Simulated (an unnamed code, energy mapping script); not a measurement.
## EuO in the rock-salt structure: J from the energies of magnetic orders

Aim: the exchange couplings of EuO in the rock-salt structure from the energies of a few collinear orders, and the ordering temperature that they give.

Main program and level: unnamed code; PBEsol; plane waves, collinear spin, no spin–orbit coupling.

The experiments to compare with:

For EuO, rock salt (literature value, 300 K), “Epitaxy, stoichiometry, and magnetic properties of Gd-doped EuO films on YSZ (001)” (2009, arxiv:0903.1632) quotes earlier work: lattice constant a (cubic lattice constant) 5.144 Å [Literature value at room temperature, quoted for substrate matching].

“Growth of EuO single crystals at reduced temperatures” (2016, arxiv:1611.07465) quotes from earlier work for EuO, rock salt (undoped EuO, earlier literature): ordering temperature (Curie temperature of pristine EuO) 69 K [literature value quoted for comparison].

In doubt: warnings of the run leave room for a lower electronic state (steps 3, 5), so energies may not be the lowest and differences between runs may mislead.

### 1. The structure

Symmetry: Fm-3m, No. 225, cubic system. The conventional cell has a = 5.180 Å, b = 5.180 Å, c = 5.180 Å, α = 90.00°, β = 90.00°, γ = 90.00°. Eu has 6 O at 2.59 Å nearest. Nearest to O lie 6 Eu at 2.59 Å. rocksalt prototype, lattice guessed from radii. Farther neighbours and most contacts between anions are not listed.

This cell was built for the study (rocksalt prototype, lattice guessed from radii), not taken from an experiment; the compound need not form in this structure.

The cell was relaxed beforehand in the unnamed code under PBE with U = 6 eV on Eu f, ortho-atomic projectors, from parallel moments.

No correction acts on the open shell here, which makes this the cheap baseline.

### 2. Order 1: parallel, cell A of 4 atoms

The parallel order is the zero of energy for this cell and mesh.

Input file input.yaml:

```yaml
crystal:
  lattice:
    - [0.0, -2.58989784, -2.58989784]
    - [0.0, 2.58989784, -2.58989784]
    - [5.17979568, 0.0, 0.0]
  atoms:
    - { symbol: Eu, position: [0.5, 0.5, 0.5], spin: 7.0 }
    - { symbol: Eu, position: [0.0, 0.0, 0.0], spin: 7.0 }
    - { symbol: O, position: [0.5, 0.5, 0.0] }
    - { symbol: O, position: [0.0, 0.0, 0.5] }
magnetization:
  spin_polarized: true
kpoints:
  mp_grid: { grid: [7, 7, 5] }
hamiltonian:
  xc: pbesol
scf:
  occupations: { method: fermi_dirac, width: 0.05 }
output:
  eigenvalues: true
```

The run is started by

```
> dft run input.yaml --threads 4 --pin off --max-ram 8192MiB --backend cpu --events-out ev --progress --plain --runs-dir out
```

Numbers of over 12 decimals in the logs are rounded to 6 here.

The program printed:

```text
Engine: dft, aarch64-unknown-linux-gnu
Pseudopotentials: kind: paw
Pseudopotential: Eu, paw, valence charge 17, recommended cutoff 420 eV (normal), Eu.paw
Pseudopotential: O, paw, valence charge 6, recommended cutoff 420 eV (normal), O.paw
Functional definition: PBEsol
  exchange = pbesol_x
  correlation = pbesol_c
Crystal: 4 atoms, lattice volume = 69.488 Å³
Basis set: ecut = 420 eV, 1337 PW (Γ)
Bands: 36, of which v1, the nominal top of the filled ones, is band 23 counted from 1 (22 counted from 0)
Symmetry: 32 space group operations
Space group: Fm-3m (ITA 225), of the structure as read, at distance tolerance 4.1e-5 Å
Magnetic group: BNS 225.116 (UNI 1618), of the structure as read, at distance tolerance 4.1e-5 Å
k-points: 30 of 245
Non-local potential: Eu, projectors of the file, l = 0: 3, l = 1: 2, l = 2: 2, l = 3: 3
Non-local potential: O, projectors of the file, l = 0: 2, l = 1: 2, l = 2: 1
PAW form: soft (Blöchl's): semilocal exchange-correlation on the pseudo side does not see the compensation charge
PAW frozen core: Eu, regenerated for the run's functional, and the local potential with it (the file was generated under x = pbe(κ = 0.804, μ = 0.219515), c = pbe(β = 0.066725))
PAW frozen core: O, regenerated for the run's functional, and the local potential with it (the file was generated under x = pbe(κ = 0.804, μ = 0.219515), c = pbe(β = 0.066725))
PAW one-centre angular grid: Eu, 590 points (default); XC on 64 Gauss nodes
PAW one-centre angular grid: O, 110 points (default); XC on 64 Gauss nodes
Initial density: superposition of atomic densities (chi_scale 0.1, normalization cell)
Starting moments: Σ|m| = 14 μB on 2 of 4 sites
Initial wavefunctions: pseudopotential atomic-orbital guess
Functional: x = pbesol(κ = 0.804, μ = 0.123457), c = pbesol(β = 0.046)
SCF iter   1: F=—  HF=-18457.869519 eV  |F-HF|=—  |Δ(HF+E_count)|=         —  Δρ=6.05e-2 (↑5.93e-2 ↓6.05e-2)  dr2=1.01e1  dr2_m=4.84e-1  M=13.602 μB ∫|m|=13.748 μB  β_m=0.30  ethr=3.10e-3  ⟨swp⟩=5.2  Hψ=8257  notcnv=0
Mixer restart at iter 1: flushing history
preconditioner: auto → Kerker (q_TF=auto, 2.547 Å⁻¹)  [metal: Δε(μ)=0.017 eV  Ē_g=13.126 eV  σ=0.050 eV  W_gap=0.08  n_scr=20 (ndim 8)  ℏωp=28.9 eV  f_vac=0.000  D(μ)=8.78/eV (n_scr^D=122)]
spin=Collinear: Kerker preconditioning applied to the charge; magnetization (m = ρ↑ − ρ↓) channel mixes plain (no charge-response kernel on spin).
SCF iter   2: F=—  HF=-18456.311181 eV  |F-HF|=—  |Δ(HF+E_count)|=    1.56e0  Δρ=3.17e-2 (↑3.17e-2 ↓3.04e-2)  dr2=2.47e0  dr2_m=2.61e-1  M=13.587 μB ∫|m|=13.801 μB  β_m=0.43  ethr=3.10e-3  ⟨swp⟩=2.2  Hψ=4444  notcnv=0  defer=67
SCF iter   3: F=—  HF=-18456.291815 eV  |F-HF|=—  |Δ(HF+E_count)|=   1.94e-2  Δρ=1.96e-2 (↑1.96e-2 ↓1.35e-2)  dr2=3.47e-1  dr2_m=6.90e-2  M=13.625 μB ∫|m|=13.925 μB  β_m=0.71  ethr=3.10e-3  ⟨swp⟩=2.3  Hψ=3993  notcnv=0  defer=70
SCF iter   4: F=—  HF=-18456.748100 eV  |F-HF|=—  |Δ(HF+E_count)|=   4.56e-1  Δρ=9.41e-3 (↑9.41e-3 ↓4.06e-3)  dr2=1.04e-1  dr2_m=9.42e-3  M=13.862 μB ∫|m|=14.210 μB  β_m=0.86  ethr=7.54e-4  ⟨swp⟩=3.1  Hψ=4595  notcnv=0  defer=69
SCF iter   5: F=—  HF=-18456.845140 eV  |F-HF|=—  |Δ(HF+E_count)|=         —  Δρ=1.00e-2 (↑1.00e-2 ↓3.02e-3)  dr2=5.18e-2  dr2_m=1.86e-2  M=13.964 μB ∫|m|=14.378 μB  β_m=0.86  ethr=2.27e-4  ⟨swp⟩=3.8  Hψ=5518  notcnv=0  defer=78
Mixer restart at iter 5: flushing history
SCF iter   6: F=—  HF=-18456.876423 eV  |F-HF|=—  |Δ(HF+E_count)|=   3.13e-2  Δρ=5.64e-3 (↑5.64e-3 ↓1.60e-3)  dr2=2.40e-2  dr2_m=4.83e-3  M=13.963 μB ∫|m|=14.377 μB  β_m=0.68  ethr=1.13e-4  ⟨swp⟩=3.2  Hψ=5131  notcnv=0  defer=84
SCF iter   7: F=—  HF=-18456.845533 eV  |F-HF|=—  |Δ(HF+E_count)|=   3.09e-2  Δρ=3.12e-3 (↑3.12e-3 ↓1.23e-3)  dr2=5.88e-3  dr2_m=1.42e-3  M=13.950 μB ∫|m|=14.355 μB  β_m=0.84  ethr=5.22e-5  ⟨swp⟩=2.7  Hψ=4794  notcnv=0  defer=92
SCF iter   8: F=—  HF=-18456.853328 eV  |F-HF|=—  |Δ(HF+E_count)|=   7.80e-3  Δρ=1.30e-3 (↑1.30e-3 ↓4.75e-4)  dr2=1.53e-3  dr2_m=1.79e-4  M=13.938 μB ∫|m|=14.337 μB  β_m=0.92  ethr=1.28e-5  ⟨swp⟩=2.2  Hψ=4212  notcnv=0  defer=96
SCF iter   9: F=—  HF=-18456.854594 eV  |F-HF|=—  |Δ(HF+E_count)|=   1.27e-3  Δρ=6.21e-4 (↑6.21e-4 ↓2.43e-4)  dr2=5.46e-4  dr2_m=3.80e-5  M=13.934 μB ∫|m|=14.332 μB  β_m=0.96  ethr=3.33e-6  ⟨swp⟩=2.1  Hψ=3973  notcnv=0  defer=96
SCF iter  10: F=—  HF=-18456.854710 eV  |F-HF|=—  |Δ(HF+E_count)|=   1.17e-4  Δρ=1.73e-4 (↑1.73e-4 ↓1.01e-4)  dr2=4.84e-5  dr2_m=3.44e-6  M=13.933 μB ∫|m|=14.332 μB  β_m=0.98  ethr=1.19e-6  ⟨swp⟩=2.0  Hψ=3748  notcnv=0  defer=95
SCF iter  11: F=—  HF=-18456.854717 eV  |F-HF|=—  |Δ(HF+E_count)|=   7.05e-6  Δρ=7.13e-5 (↑7.13e-5 ↓3.37e-5)  dr2=3.56e-6  dr2_m=5.46e-7  M=13.933 μB ∫|m|=14.331 μB  β_m=0.99  ethr=1.05e-7  ⟨swp⟩=2.0  Hψ=3531  notcnv=0  defer=95
SCF iter  12: F=—  HF=-18456.854722 eV  |F-HF|=—  |Δ(HF+E_count)|=   4.60e-6  Δρ=2.16e-5 (↑2.16e-5 ↓5.82e-6)  dr2=2.35e-7  dr2_m=7.73e-8  M=13.933 μB ∫|m|=14.331 μB  β_m=0.99  ethr=7.75e-9  ⟨swp⟩=2.1  Hψ=3403  notcnv=0  defer=95
SCF iter  13: F=—  HF=-18456.854722 eV  |F-HF|=—  |Δ(HF+E_count)|=   3.20e-7  Δρ=2.37e-6 (↑2.37e-6 ↓2.09e-6)  dr2=5.43e-9  dr2_m=1.99e-9  M=13.933 μB ∫|m|=14.330 μB  β_m=1.00  ethr=5.12e-10  ⟨swp⟩=2.0  Hψ=3564  notcnv=0  defer=95
SCF iter  14: F=-18456.854722 eV  HF=-18456.854722 eV  |F-HF|=1.71e-9  |Δ(HF+E_count)|=   9.34e-9  Δρ=1.62e-6 (↑1.62e-6 ↓7.26e-7)  dr2=1.84e-9  dr2_m=4.71e-10  M=13.933 μB ∫|m|=14.330 μB  ethr=1.18e-11  ⟨swp⟩=6.2  Hψ=7504  notcnv=0
SCF 1 converged in 14 iterations: F = -18456.854722 eV  dr2 = 1.84e-9
  greatest PAW one-centre occupation: 1.000 electrons in one spin orbital (limit 2), on the Eu atom at site 1 (counted from 0), in its partial waves of l = 0
SCF converged after 14 iterations
Magnetization: 13.9327 μB (29.9663 up, 16.0337 down)
Absolute magnetization: 14.3304 μB (∫|ρ↑−ρ↓|, with the PAW one-centre terms)
Spin contamination: 0.0296 ħ² per cell (⟨S²⟩ above its minimum at these occupations)
Per-site moments (μB) at R_I (Å): [(6.618284, 1.068332859), (6.618284, 1.068332859), (-0.082214, 1.068332859), (-0.082214, 1.068332859)]
Free energy (F): -18456.854722 eV
Harris-Foulkes:  -18456.854722 eV  (|F-HF|=1.71e-9)
Internal energy: -18456.831883 eV  (E = F + TS)
E sigma→0 (E₀):  -18456.843303 eV
Entropy (-TS):   -0.022839 eV (-5.710 meV/atom)
Fermi energy:    13.560925 eV
--- Per-component energies (eV) ---
  E_band       = 102.729760
  E_kinetic    = 1057.326201
  E_local      = -3948.884606  (includes V_loc(G=0)·N_el)
  E_nonlocal   = 1034.896418
  E_hartree    = 1532.754410
  E_xc         = -502.463574
  E_vxc        = -598.057811  (∫ρ·V_xc dr)
  E_paw        = -12871.339087  (= ΣΔE_a)
  E_vpaw       = -508.067170  (= ΣTr[D̂ρ^β])
  E_aug_tail   = 0.004655  (compensation charges beyond the density's cutoff)
  E_ewald      = -4760.370539
  E_core_change = 1.244238  (= ΣΔE_core)
  E_smearing   = -0.022839  (= −TS)
  E_closure    = -0.000000  (closes the sum)
  Σ components = -18456.854722   (vs F -18456.854722, Δ=0.00e0)
--- Band table (eV; the first three rows and the last of 60) ---
  k-point 0 ↑: bands = [... 19 lower, 13.0793, 13.1317, 13.1646, 13.1646, 13.2319, 13.2846, 13.2847, 13.2847, ... 9 higher]
  k-point 1 ↑: bands = [... 19 lower, 13.1355, 13.1592, 13.1592, 13.2459, 13.2459, 13.2604, 13.2874, 13.4005, ... 9 higher]
  k-point 2 ↑: bands = [... 19 lower, 13.1563, 13.1563, 13.1813, 13.1828, 13.1828, 13.2028, 13.2916, 13.4729, ... 9 higher]
  k-point 29 ↓: bands = [... 19 lower, 16.6285, 17.6416, 17.6569, 17.6910, 17.6968, 17.8101, 17.8116, 17.8893, ... 9 higher]
```

It took 13 s on 4 threads of Arm Neoverse N1, shared host; peak memory 0.46 GiB.

The column dr2 measures how far the density is from self-consistency, as an energy; F and HF (Harris–Foulkes) agree once it is small.

Spin moment in the sphere by atom:

```csv
atom,spin moment in the sphere (μB)
Eu1,6.62
Eu2,6.62
O3,-0.08
O4,-0.08
```

The run ends ferromagnetic.

### 3. Order 2: compensated +−, cell A of 4 atoms

This order reverses 8 of the 12 neighbours at 3.66 Å, 0 of the 6 neighbours at 5.18 Å and 16 of the 24 neighbours at 6.34 Å, counted for an average magnetic atom.

Edit input.yaml of step 2 so:

```diff
@@ -7,3 +7,3 @@
     - { symbol: Eu, position: [0.5, 0.5, 0.5], spin: 7.0 }
-    - { symbol: Eu, position: [0.0, 0.0, 0.0], spin: 7.0 }
+    - { symbol: Eu, position: [0.0, 0.0, 0.0], spin: -7.0 }
     - { symbol: O, position: [0.5, 0.5, 0.0] }
```

The program printed:

```text
[...]
Crystal: 4 atoms, lattice volume = 69.488 Å³
Basis set: ecut = 420 eV, 1337 PW (Γ)
Bands: 36, of which v1, the nominal top of the filled ones, is band 23 counted from 1 (22 counted from 0)
Symmetry: 16 space group operations
[...]
k-points: 30 of 245
[...]
Starting moments: Σ|m| = 14 μB on 2 of 4 sites
Starting magnetic order: antiferromagnet; a translation exchanges its spin sublattices: spin-degenerate at every k-point
[...]
the translation (0.5, 0.5, 0.5) carries every atom to within crystal.symmetry.tolerance of an atom of its element with the starting moment reversed, but both spin channels are solved: the dense FFT box has an odd point count along it
SCF iter   1: F=—  HF=-18457.797001 eV  |F-HF|=—  |Δ(HF+E_count)|=         —  Δρ=5.93e-2 (↑5.93e-2 ↓5.93e-2)  dr2=9.99e0  dr2_m=4.70e-1  M=0.000 μB ∫|m|=13.197 μB  β_m=0.30  ethr=3.10e-3  ⟨swp⟩=5.1  Hψ=7692  notcnv=0  defer=25
[...]
SCF iter  14: F=-18456.772616 eV  HF=-18456.772616 eV  |F-HF|=4.64e-8  |Δ(HF+E_count)|=   3.04e-8  Δρ=9.01e-6 (↑1.04e-6 ↓9.01e-6)  dr2=4.77e-8  dr2_m=1.29e-8  M=-0.000 μB ∫|m|=13.667 μB  ethr=8.41e-11  ⟨swp⟩=8.7  Hψ=10000  notcnv=0
SCF 1 converged in 14 iterations: F = -18456.772616 eV  dr2 = 4.77e-8
[...]
WARN: an SCF from ferromagnetic starting moments (-7.00, -7.00, 0.00, 0.00 Bohr magnetons, atom by atom) was not made, by what the run has read of turns of its moments that order reads lower: the deck asks for what bars it, or types moments that do (magnetization.spin_polarized, in the input reference, names some of the keys), or the run goes by scf.lower_state_search: light, the default, which as a rule tries one only behind a close that has lost an order of both signs, or on which an open d or half-filled 4f shell of a PAW file has lost a moment that was set nearer to Hund's than to what is left; [rest of the remark cut]
SCF converged after 14 iterations
Magnetization: -0.0000 μB (23.0000 up, 23.0000 down)
Absolute magnetization: 13.6681 μB (∫|ρ↑−ρ↓|, with the PAW one-centre terms)
[...]
Per-site moments (μB) at R_I (Å): [(6.559840, 1.068332859), (-6.559880, 1.068332859), (0.031066, 1.068332859), (-0.031067, 1.068332859)]
Free energy (F): -18456.772616 eV
[...]
Internal energy: -18456.743504 eV  (E = F + TS)
E sigma→0 (E₀):  -18456.758060 eV
Entropy (-TS):   -0.029112 eV (-7.278 meV/atom)
Fermi energy:    13.505313 eV
[...]
--- Band table (eV; the first three rows and the last of 60) ---
  k-point 0 ↑: bands = [... 19 lower, 13.2704, 13.2704, 13.3772, 13.4497, 13.4831, 13.4831, 15.6489, 15.6489, ... 9 higher]
  k-point 1 ↑: bands = [... 19 lower, 13.2428, 13.2428, 13.3158, 13.4738, 13.4738, 14.0213, 15.3301, 16.0565, ... 9 higher]
  k-point 2 ↑: bands = [... 19 lower, 13.2049, 13.2740, 13.3396, 13.4652, 13.4652, 14.6351, 14.9356, 16.0717, ... 9 higher]
  k-point 29 ↓: bands = [... 19 lower, 13.1369, 13.2376, 13.2465, 13.2827, 14.7128, 14.8268, 16.5484, 16.5854, ... 9 higher]
```

It took 16 s on 4 threads; peak memory 0.48 GiB; 41 s of CPU time.

Spin moment in the sphere by atom:

```csv
atom,spin moment in the sphere (μB)
Eu1,6.56
Eu2,-6.56
O3,0.03
O4,-0.03
```

The run ends antiferromagnetic, 42.62 meV a magnetic atom above the parallel order of its cell (energies taken at zero occupation width, not the printed F).

### 4. Run 3 (parallel; cell B, 4 atoms)

A new cell needs its own zero of energy.

This run holds the same structure in another cell (c 5.180 → 6.344 Å, α 90.0 → 73.2°, β 90.0 → 73.2°, γ 90.0 → 60.0°).

input.yaml, the sections that differ from step 3:

```yaml
crystal:
  lattice:
    - [0.0, -2.58989784, -2.58989784]
    - [-2.58989784, 0.0, -2.58989784]
    - [2.58989784, 2.58989784, -5.17979568]
  atoms:
    - { symbol: Eu, position: [0.5, 0.5, 0.5], spin: 7.0 }
    - { symbol: Eu, position: [0.0, 0.0, 0.0], spin: 7.0 }
    - { symbol: O, position: [0.75, 0.75, 0.75] }
    - { symbol: O, position: [0.25, 0.25, 0.25] }
kpoints:
  mp_grid: { grid: [8, 8, 8] }
# magnetization, hamiltonian, scf, output: as in step 3
```

The program printed:

```text
[...]
Crystal: 4 atoms, lattice volume = 69.488 Å³
Basis set: ecut = 420 eV, 1345 PW (Γ)
Bands: 36, of which v1, the nominal top of the filled ones, is band 23 counted from 1 (22 counted from 0)
Symmetry: 24 space group operations
[...]
k-points: 65 of 512
[...]
Starting moments: Σ|m| = 14 μB on 2 of 4 sites
[...]
k-point 0 ↑: bands = [... 19 lower, 13.0546, 13.0546, 13.2521, 13.2521, 13.2578, 13.2912, 13.2914, 13.2914, ... 9 higher]
  k-point 1 ↑: bands = [... 19 lower, 13.0600, 13.1859, 13.2578, 13.2578, 13.2578, 13.2753, 13.2753, 13.2914, ... 9 higher]
  k-point 2 ↑: bands = [... 19 lower, 13.0761, 13.2354, 13.2354, 13.2615, 13.2753, 13.2753, 13.2923, 13.2980, ... 9 higher]
  k-point 64 ↓: bands = [... 19 lower, 17.1361, 17.5822, 17.6029, 17.6033, 17.7051, 17.8057, 17.8896, 17.8944, ... 9 higher]
[key lines of the parts left out:]
SCF converged after 14 iterations
Magnetization: 13.9436 μB (29.9718 up, 16.0282 down)
Free energy (F): -18456.854390 eV
Fermi energy:    13.568355 eV
```

Run time: 26 s. Hardware: 4 threads; peak memory 0.56 GiB.

The run ends ferromagnetic. For each magnetic atom its energy differs from the parallel run of the first cell by 0.11 meV, an error that one common reference would have brought in.

### 5. Run 4 (compensated +−; cell B, 4 atoms)

This order reverses 6 of the 12 neighbours at 3.66 Å, 6 of the 6 neighbours at 5.18 Å and 12 of the 24 neighbours at 6.34 Å, counted for an average magnetic atom.

Edit input.yaml of step 4 so:

```diff
@@ -7,3 +7,3 @@
     - { symbol: Eu, position: [0.5, 0.5, 0.5], spin: 7.0 }
-    - { symbol: Eu, position: [0.0, 0.0, 0.0], spin: 7.0 }
+    - { symbol: Eu, position: [0.0, 0.0, 0.0], spin: -7.0 }
     - { symbol: O, position: [0.75, 0.75, 0.75] }
```

The program printed:

```text
[...]
Crystal: 4 atoms, lattice volume = 69.488 Å³
Basis set: ecut = 420 eV, 1345 PW (Γ)
Bands: 36, of which v1, the nominal top of the filled ones, is band 23 counted from 1 (22 counted from 0)
Symmetry: 12 space group operations
[...]
k-points: 65 of 512
[...]
Starting moments: Σ|m| = 14 μB on 2 of 4 sites
[...]
k-point 0 ↑: bands = [... 19 lower, 13.3022, 13.3472, 13.4174, 13.4174, 13.4627, 15.5044, 15.6187, 15.6187, ... 9 higher]
  k-point 1 ↑: bands = [... 19 lower, 13.3022, 13.3296, 13.4102, 13.4102, 13.6798, 15.4243, 15.6849, 15.6849, ... 9 higher]
  k-point 2 ↑: bands = [... 19 lower, 13.3022, 13.3220, 13.3940, 13.3940, 14.2183, 15.2564, 15.8674, 15.8674, ... 9 higher]
  k-point 64 ↓: bands = [... 19 lower, 13.1939, 13.1970, 13.2007, 13.2680, 14.4054, 15.8660, 16.1798, 17.1369, ... 9 higher]
[key lines of the parts left out:]
SCF converged after 16 iterations
Magnetization: -0.0000 μB (23.0000 up, 23.0000 down)
Free energy (F): -18456.765340 eV
Fermi energy:    13.497508 eV
```

It took 35 s on 4 threads; peak memory 0.58 GiB.

The run ends antiferromagnetic, 47.56 meV a magnetic atom above the parallel order of its cell (energies taken at zero occupation width, not the printed F).

### 6. Parallel start in cell C (6 atoms)

A new cell needs its own zero of energy.

Input file input.yaml:

```yaml
crystal:
  lattice:
    - [0.0, 2.58989784, 2.58989784]
    - [0.0, 2.58989784, -2.58989784]
    - [-7.76969352, -2.58989784, 0.0]
  atoms:
    - { symbol: Eu, position: [0.0, 0.0, 0.0], spin: 7.0 }
    - { symbol: Eu, position: [0.333333333, 0.333333333, 0.666666667], spin: 7.0 }
    - { symbol: Eu, position: [0.666666667, 0.666666667, 0.333333333], spin: 7.0 }
    - { symbol: O, position: [0.833333333, 0.833333333, 0.666666667] }
    - { symbol: O, position: [0.166666667, 0.166666667, 0.333333333] }
    - { symbol: O, position: [0.5, 0.5, 0.0] }
magnetization:
  spin_polarized: true
kpoints:
  mp_grid: { grid: [7, 7, 7] }
hamiltonian:
  xc: pbesol
scf:
  occupations: { method: fermi_dirac, width: 0.05 }
output:
  eigenvalues: true
```

The program printed:

```text
[...]
Crystal: 6 atoms, lattice volume = 104.232 Å³
Basis set: ecut = 420 eV, 2005 PW (Γ)
Bands: 54, of which v1, the nominal top of the filled ones, is band 35 counted from 1 (34 counted from 0)
Symmetry: 48 space group operations
[...]
k-points: 40 of 343
[...]
Starting moments: Σ|m| = 21 μB on 3 of 6 sites
[...]
k-point 0 ↑: bands = [... 31 lower, 13.1559, 13.1559, 13.1559, 13.1601, 13.1601, 13.2851, 13.2851, 13.2854, ... 15 higher]
  k-point 1 ↑: bands = [... 31 lower, 13.1582, 13.1582, 13.1583, 13.1583, 13.1944, 13.2753, 13.2753, 13.2795, ... 15 higher]
  k-point 2 ↑: bands = [... 31 lower, 13.1683, 13.1683, 13.1788, 13.2437, 13.2495, 13.2495, 13.2593, 13.2633, ... 15 higher]
  k-point 39 ↓: bands = [... 31 lower, 17.6297, 17.6626, 17.7083, 17.7083, 17.7574, 17.7577, 17.7981, 17.7981, ... 15 higher]
[key lines of the parts left out:]
SCF converged after 14 iterations
Magnetization: 20.9013 μB (44.9507 up, 24.0493 down)
Free energy (F): -27685.281868 eV
Fermi energy:    13.560908 eV
```

Run time: 59 s. Hardware: 4 threads; peak memory 0.67 GiB; 2.1 min of CPU time.

The run ends ferromagnetic. For each magnetic atom its energy differs from the parallel run of the first cell by 0.17 meV, an error that one common reference would have brought in.

[end of part 1 of 2]

[Logs and program files are shortened in this print: banners, set-up blocks, solver, clock and traceback lines can be left out without a mark of their own.]

[Logs are printed without paths, hosts, clocks, repeated set-up lines and the standing remarks that a program may print on its own settings, such as how far it seeks lower states.]

[Hosts, paths, dates, database ids (printed as entryN), source tags and the programs' standing remarks are cut or masked in the printed files.]

[Where a cell is said to come from a database of computed structures, the database is the Materials Project.]
